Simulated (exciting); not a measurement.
Consider BAsO4, space group I-4.

```xyz
6
Lattice="-2.2290 2.2290 3.3980 2.2290 -2.2290 3.3980 2.2290 2.2290 -3.3980" Properties=species:S:1:pos:R:3 pbc="T T T"
As    0.0000    0.0000    0.0000
O     3.2989    0.7133   -0.9514
O     1.5157    1.0699    4.3494
O    -1.0699    1.5157    2.4466
O     0.7133    1.1591    0.9514
B     0.0000    2.2290    1.6990
```

Absorber: atom 2, with 1 B at 1.49 Å and 1 As at 1.66 Å (bent, 126°, site symmetry 1). Method: exciting, all-electron LAPW+lo, LDA, exchange and screened direct term (singlet BSE), 3×3×4 shifted k points, 25 conduction bands, |G+q| up to 3 bohr⁻¹, full RPA screening with nempty = 50, Lorentzian half width 0.45 eV.

The database entry behind the starting cell is an old determination (1934), so it need not match the best structure at ambient conditions.

Question: Predict the O K near-edge structure at this level.

Bound core exciton? Yes on this mesh: the first bright state (over 5 % of the brightest) lies at -2.66 eV from the Kohn–Sham onset and at -2.85 eV from the lowest bare transition of its own mesh; weaker or dark states reach down to -2.74 eV. Maxima (height): -2.7 eV (1.00), 0.8 eV (0.72), 2.1 eV (0.64), 3.8 eV (0.58), 5.1 eV (0.72), 11.8 eV (0.19) and 14.4 eV (0.15).

Energy from the Kohn–Sham onset, core level to the lowest empty state found on the meshes used; Im ε in relative units:

```csv
E (eV),Im ε
-6.5,0.02
-6.0,0.03
-5.5,0.04
-5.0,0.05
-4.5,0.07
-4.0,0.12
-3.5,0.24
-3.0,0.64
-2.5,0.90
-2.0,0.36
-1.5,0.20
-1.0,0.21
-0.5,0.32
0.0,0.45
0.5,0.58
1.0,0.69
1.5,0.49
2.0,0.61
2.5,0.58
3.0,0.53
3.5,0.55
4.0,0.57
4.5,0.62
5.0,0.71
5.5,0.66
6.0,0.54
6.5,0.47
7.0,0.40
7.5,0.33
8.0,0.28
8.5,0.24
9.0,0.21
9.5,0.19
10.0,0.17
10.5,0.16
11.0,0.17
11.5,0.18
12.0,0.19
12.5,0.16
13.0,0.14
13.5,0.14
14.0,0.14
14.5,0.15
15.0,0.14
15.5,0.15
16.0,0.14
16.5,0.13
17.0,0.13
17.5,0.12
18.0,0.14
18.5,0.13
19.0,0.12
```

A mesh of 36 points doesn't converge binding energies, and fine structure above the first lines is partly noise of the mesh. The kernel cutoff is low for a compact core orbital, so the effect of exchange is a lower bound. The zero comes from the unshifted 4×4×4 ground-state mesh; it is exact only where the band minimum lies on that mesh. The structure is a published determination, not relaxed.

Measured cost of this study's runs, whether or not they are used above (exciting, LDA, LAPW, BAsO4, 6 atoms), all on 2 MPI ranks of Arm Neoverse V2, shared host:

| run | k-mesh | empty bands | runs | wall time |
| --- | --- | --- | --- | --- |
| SCF | 4×4×4 | – | 2 | 6.6 to 7.1 min each |
| core-level BSE | 3×3×4 | 25 | 1 | 24 min |

Each time is that of one step. Some steps read the files of earlier runs, which need not all be listed here.

[Banner, clock and machine lines of the logs are left out without a mark of their own.]

[Logs are printed without paths, hosts, clocks, repeated set-up lines and the standing remarks that a program may print on its own settings, such as how far it seeks lower states.]

[Hosts, paths, dates, database ids (printed as entryN), source tags and the programs' standing remarks are cut or masked in the printed files.]
